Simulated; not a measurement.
# The substitutional impurity Cl_F in MgF2 (P4_2/mnm) at charge +1, part 2 of 2

Aim: the structure, spin and electronic states of Cl_F in MgF2 (P4_2/mnm) with charge +1. The model is a cell of 72 host atoms with 1 F taken out and 1 Cl put in.

Plane-wave PAW DFT, PBEsol; relaxation and single points of a defect supercell at fixed charge in a uniform background.

So far: The structure; Relaxing the atoms, PBEsol.

### 3. Levels and charges at this geometry

Level of this step: plane-wave PAW DFT, PBEsol; single point of a charged defect supercell on the structure relaxed with PBEsol; PAW set soft_1.

Defect states can disperse in a cell of this size, so the energy is taken again at a 2×2×2 shifted mesh, on the relaxed structure. This run also reports how far each state near the gap is spread, and the spin density at the nuclei.

The sampling is now a 2×2×2 shifted mesh.

The input, qp1_M1.point/input.yaml:

```yaml
crystal:
  checkpoint: "../qp1_M1.relax.run"
  host: checkpoint
total_charge: 1
basis:
  ecutwfc: 420
  xc_grid: 2
hamiltonian:
  xc: pbesol
  pseudopotentials: { kind: paw, paw: { folder: soft_1 }, xc_functional: pbe }
kpoints:
  mp_grid: { grid: [2, 2, 2], shift: [0.5, 0.5, 0.5] }
magnetization:
  spin_polarized: true
  initial_magnetization: 1
  spin_locking: { lock_magnetization: hard }
scf:
  occupations: { method: fermi_dirac, width: 0.01 }
  max_iter: 60
output:
  forces: true
  eigenvalues: true
  charged_corrections:
    epsilon: [2.03, 2.03, 2.06]
    static_epsilon: [5.73, 5.73, 4.84]
    defect_position: [0.401731, 0.598269, 0.5]
  eigenstates: { localisation: true }
  populations: true
  efg: {}
checkpoint:
  read: "../qp1_M1.relax.run"
  write: "../qp1_M1.point.run"
  compress: false
  write_wavefunctions: false
  write_every: 100000
```

On the command line:

```console
dft run input.yaml --threads 4 --pin off --max-ram 7536MiB --backend cpu --events-out ev --progress --plain --runs-dir out
```

Numbers of over 12 decimals in the logs are rounded to 6 here.

What it wrote:

```text
[...]
crystal.checkpoint: the structure is that of <dir>, a `relax` run, at its step 5: its result, under pbesol at a charge of 1 e; 72 atoms read, 0 with a starting moment; crystal.structure_sha256 for this input is
[...]
Crystal: 72 atoms, lattice volume = 791.292 Å³
Basis set: ecut = 420 eV, 15483 PW (Γ), exchange–correlation on 128×128×128 points (8 copies of the dense FFT grid, shifted against one another)
Bands: 360, of which v1, the nominal top of the filled ones, is band 288 counted from 1 (287 counted from 0)
Symmetry: 1 space group operations
[...]
k-points: 4 of 8 (time reversal used)
[...]
Stability of the state it starts from, as read at its close in the collinear treatment: not read negative (Ritz values of 1 − χ₀K, real part plus size of imaginary part, from 1.0 to 1.2, by its mixing steps under no symmetry); [...]
Starting moments: Σ|m| = 1 μB on 72 of 72 sites; this step starts from the density that it was given
[...]
iter 1 solved again at ethr=1.10e-7 eV; its pass at ethr=3.10e-3 eV (dr2=6.31e-4 eV) is discarded
[...]
SCF iter   8: F=-84693.221341 eV  HF=-84693.221341 eV  |F-HF|=1.60e-10  |Δ(HF+E_count)|=   2.14e-9  Δρ=2.29e-7 (↑1.16e-7 ↓2.29e-7)  dr2=4.81e-10  dr2_m=1.06e-10  M=1.000 μB ∫|m|=1.077 μB  ethr=1.00e-12  ⟨swp⟩=3.0  Hψ=5172  notcnv=0
SCF 1 converged in 8 iterations: F = -84693.221341 eV  dr2 = 4.81e-10
[...]
SCF converged after 8 iterations
[...]
Magnetization: 1.0000 μB (288.0000 up, 287.0000 down)
Absolute magnetization: 1.0778 μB (∫|ρ↑−ρ↓|, with the PAW one-centre terms)
[...]
Per-site moments (μB) at R_I (Å): [(5.938009103676394e-5, 0.819797), (-2.7598394534804304e-5, 0.820435), (0.000848021, 0.819460), [... 69 left out ...]
Free energy (F): -84693.221341 eV
[...]
Internal energy: -84693.221341 eV  (E = F + TS)
E sigma→0 (E₀):  -84693.221341 eV
Entropy (-TS):   -0.000000 eV (-0.000 meV/atom)
Fermi energy:    2.481254 (↑ 6.112843, ↓ 2.477846) eV
[...]
--- Forces (eV/Å), atoms counted from 1 ---
  atom   1  Mg     0.00666432    -0.00219039    -0.01779126
  atom   2  Mg    -0.00076780    -0.01065099    -0.00333858
  [... 6 atoms left out ...]
  atom   9  F     -0.00454494    -0.00379543     0.00689267
  [... 5 atoms left out ...]
  atom  15  F     -0.00537550    -0.00650718    -0.00459284
  [... 9 atoms left out ...]
  atom  25  Mg    -0.00341984    -0.00011139     0.00127243
  [... 1 atom left out ...]
  atom  27  F     -0.00298748     0.01232605     0.00212726
  atom  28  Cl     0.01251400    -0.00941054     0.00309349
  [... 19 atoms left out ...]
  atom  48  F      0.00493256    -0.00583320    -0.00095940
  [... 13 atoms left out ...]
  atom  62  Mg    -0.00049580     0.01316002    -0.01093083
  [... 2 atoms left out ...]
  atom  65  F      0.00498224     0.00180215     0.00702732
  [... 2 atoms left out ...]
  atom  68  Mg    -0.01044946     0.00171089     0.01219349
  [... 2 atoms left out ...]
  atom  71  F     -0.00111711    -0.00086804    -0.01013200
  [... 1 atom left out ...]
  max |Σ_I F_I| component: 1.28e-5 eV/Å
--- PAW observables at the nuclei: V_zz in 10²¹ V/m², potentials from the cell's mean, atoms counted from 1 ---
  [... 16 lines on atoms farther from the defect left out ...]
  atom   9  F  V_zz =    -4.524613   η = 0.4365   by run symmetry: allowed
            electrostatic potential = -735.436242 V   contact ρ = 3115.179725 e/Å³   contact ρ_s (e/Å³): all electrons +0.033922, valence +0.110315
  [... 10 lines on atoms farther from the defect left out ...]
  atom  15  F  V_zz =    -4.537237   η = 0.4473   by run symmetry: allowed
[...]
atom  25  Mg V_zz =    -1.061603   η = 0.9526   by run symmetry: allowed
[...]
atom  27  F  V_zz =    -3.311910   η = 0.4442   by run symmetry: allowed
[...]
atom  28  Cl V_zz =   +31.734773   η = 0.1217   by run symmetry: allowed
[...]
atom  48  F  V_zz =    -5.013099   η = 0.3000   by run symmetry: allowed
[...]
atom  62  Mg V_zz =    +0.875981   η = 0.6257   by run symmetry: allowed
[...]
atom  65  F  V_zz =    -4.536561   η = 0.4477   by run symmetry: allowed
[...]
atom  68  Mg V_zz =    +0.873507   η = 0.6223   by run symmetry: allowed
[...]
atom  71  F  V_zz =    -4.528541   η = 0.4358   by run symmetry: allowed
[...]
F Makov-Payne    = n/a  (the rows are of the electrons' constant alone; dft place-levels tells what screens the charge)
[...]
--- Band table (eV; the first three rows and the last of 8) ---
[...]
[... further k-points left out ...]
--- Löwdin populations: 72 sites ---
  site symbol       q [e]    m [muB]
     0     Mg      8.3423    -0.0001
     1     Mg      8.3414    -0.0001
  [... 6 atoms left out ...]
     8      F      7.7455     0.0410
  [... 5 atoms left out ...]
    14      F      7.7430     0.0443
  [... 9 atoms left out ...]
    24     Mg      8.3590    -0.0019
  [... 1 atom left out ...]
    26      F      7.7440     0.0421
    27     Cl      7.1724     0.6067
  [... 19 atoms left out ...]
    47      F      7.7724     0.0034
  [... 13 atoms left out ...]
    61     Mg      8.3585    -0.0017
  [... 2 atoms left out ...]
    64      F      7.7434     0.0438
  [... 2 atoms left out ...]
    67     Mg      8.3586    -0.0017
  [... 2 atoms left out ...]
    70      F      7.7461     0.0402
  [... 1 atom left out ...]
  spilling = 0.004253 (of n_electrons = 575.000000)
```

Elapsed: 3.3 min, on 4 threads of Arm Neoverse V1, shared host; peak memory 5.3 GiB; 13 min of CPU time.

Under PBEsol at a 2×2×2 shifted mesh the largest force component on this structure is 0.02 eV/Å.

States next to the filling edge at the first k-point, on the run's own zero (eigenstates.tsv). The participation number counts the atoms that a state is spread over, of 72; bands count from 0.

| spin | band | energy (eV) | occupation | participation | largest share on | share |
| --- | --- | --- | --- | --- | --- | --- |
| down | 281 | 2.065 | 1.00 | 29.0 | F46 | 0.07 |
| down | 282 | 2.099 | 1.00 | 24.0 | F60 | 0.09 |
| down | 283 | 2.126 | 1.00 | 19.5 | F41 | 0.13 |
| down | 284 | 2.193 | 1.00 | 16.2 | Cl28 | 0.19 |
| down | 285 | 2.232 | 1.00 | 9.8 | Cl28 | 0.29 |
| down | 286 | 2.308 | 1.00 | 29.3 | Cl28 | 0.11 |
| down | 287 | 2.650 | 0.00 | 3.0 | Cl28 | 0.56 |
| down | 288 | 9.931 | 0.00 | 70.7 | F45 | 0.02 |
| down | 289 | 11.106 | 0.00 | 58.2 | F48 | 0.03 |
| down | 290 | 11.154 | 0.00 | 54.7 | F46 | 0.03 |
| down | 291 | 11.286 | 0.00 | 57.9 | F6 | 0.03 |
| up | 282 | 2.048 | 1.00 | 28.1 | Cl28 | 0.08 |
| up | 283 | 2.073 | 1.00 | 29.3 | Cl28 | 0.10 |
| up | 284 | 2.091 | 1.00 | 30.2 | F60 | 0.08 |
| up | 285 | 2.119 | 1.00 | 23.5 | Cl28 | 0.11 |
| up | 286 | 2.133 | 1.00 | 20.2 | F41 | 0.10 |
| up | 287 | 2.306 | 1.00 | 37.6 | F41 | 0.04 |
| up | 288 | 9.922 | 0.00 | 70.7 | F45 | 0.02 |
| up | 289 | 11.099 | 0.00 | 58.3 | F48 | 0.03 |
| up | 290 | 11.147 | 0.00 | 54.7 | F46 | 0.03 |
| up | 291 | 11.276 | 0.00 | 58.2 | F6 | 0.03 |
| up | 292 | 12.079 | 0.00 | 59.0 | F47 | 0.03 |

Under PBEsol at the first k-point of a 2×2×2 shifted mesh, the highest filled state is spin down, spread over 29 of 72 atoms, and the lowest empty one, 0.34 eV above it, is spin down, spread over 3 of 72 atoms.

Löwdin populations of the atoms near the centre, and their excess over far atoms of the same element, which can also hold differences between inequivalent host sites (the log counts sites from 0):

| atom | distance from the centre (Å) | electrons | excess |
| --- | --- | --- | --- |
| Cl28 | 0.10 | 7.172 | - |
| Mg68 | 2.30 | 8.359 | 0.017 |
| Mg62 | 2.31 | 8.359 | 0.017 |
| Mg25 | 2.40 | 8.359 | 0.017 |
| F48 | 2.64 | 7.772 | -0.001 |
| F15 | 2.82 | 7.743 | -0.030 |
| F65 | 2.82 | 7.743 | -0.030 |
| F9 | 2.83 | 7.746 | -0.028 |

The largest moments in the atoms' spheres: Cl28 0.45, F15 0.04, F65 0.04, F27 0.04, F9 0.04, F35 0.04 μB.

Contact couplings A = (2/3) μ0 ge μB gN μN ρs / (2S h), for each element's most abundant magnetic isotope:

| atom | isotope | distance from the centre (Å) | contact spin density (e/Å³) | A (MHz) |
| --- | --- | --- | --- | --- |
| F15 | 19F | 2.82 | 0.0375 | 23.4 |
| F65 | 19F | 2.82 | 0.0369 | 23.0 |
| F9 | 19F | 2.83 | 0.0339 | 21.1 |
| F71 | 19F | 2.83 | 0.0330 | 20.5 |
| Cl28 | 35Cl | 0.10 | 0.226 | 14.7 |
| F27 | 19F | 2.88 | 0.0209 | 13.0 |
| F35 | 19F | 2.88 | 0.0199 | 12.4 |
| F33 | 19F | 2.88 | 0.0184 | 11.5 |
| F29 | 19F | 2.88 | 0.0178 | 11.1 |
| F48 | 19F | 2.64 | -0.0109 | -6.8 |

From the caveats of place-levels on the PBEsol run of this state at a 2×2×2 shifted mesh, each cut to its opening words:

- charge +1 (1 μB): its displacements don't fall off away from the defect: farther atoms stand 0.065 Å off the host's places

### 4. Summary of results

| Property | Result |
| --- | --- |
| charge | +1 |
| total moment | 1.00 μB, locked in the input |
| energy gained in the first finished relaxation of this state as set up | 3.19 eV, from the randomly displaced start |
| largest displacement from the ideal sites | 0.41 Å |
| neighbours of Cl28 | Mg 2.30, Mg 2.37, Mg 2.37, F 2.74, F 2.81, F 2.81, F 2.81, F 2.81, F 2.87 Å |
| correction by place-levels, image charge and alignment (PBEsol) | 0.53 eV |
| move of Cl28 off its site | 0.10 Å |
| highest filled state at the first k-point | spin down, spread over 29 of 72 atoms |
| lowest empty state at the first k-point | 0.34 eV above it, spin down, spread over 3 of 72 atoms |
| largest moment in an atom's sphere | 0.45 μB on Cl28 |
| largest contact hyperfine coupling | 23 MHz (19F, F15) |

What this shows: At charge +1 the cell relaxes by 3.19 eV from its start (a figure that depends in part on that start) in its first finished relaxation; after the last one (PBEsol) atoms stand up to 0.41 Å from the ideal sites; at the first k-point the highest filled state is spread over 29 of 72 atoms and the lowest empty one lies 0.34 eV above it. place-levels (PBEsol) holds charge +1 at 1 μB, and puts (+1/0) at 0.26 eV above the valence top, with a gap of 6.89 eV. The energy fell by 3.191 eV from the randomly displaced start; against the sites as typed, Mg25 ends farthest off, by 0.41 Å, once the mean shift is taken out. Against a neutral run at the same places, place-levels reads the difference in charge as narrow (1.24 Å where it is widest against the cell, wide from 1.61 Å); the carrier so read can be that of either run. Keep in mind: PBEsol makes the gap too small and tends to spread out bound carriers.

[Logs are printed without paths, hosts, clocks, repeated set-up lines and the standing remarks that a program may print on its own settings, such as how far it seeks lower states.]

[Hosts, paths, dates, database ids (printed as entryN), source tags and the programs' standing remarks are cut or masked in the printed files.]

[A defect's name tells the site on which it was built; relaxed atoms can leave that site.]

[For some hosts the program warned that the k-mesh of the response run may be too coarse for force constants and the static dielectric constant; such warnings are not shown here.]
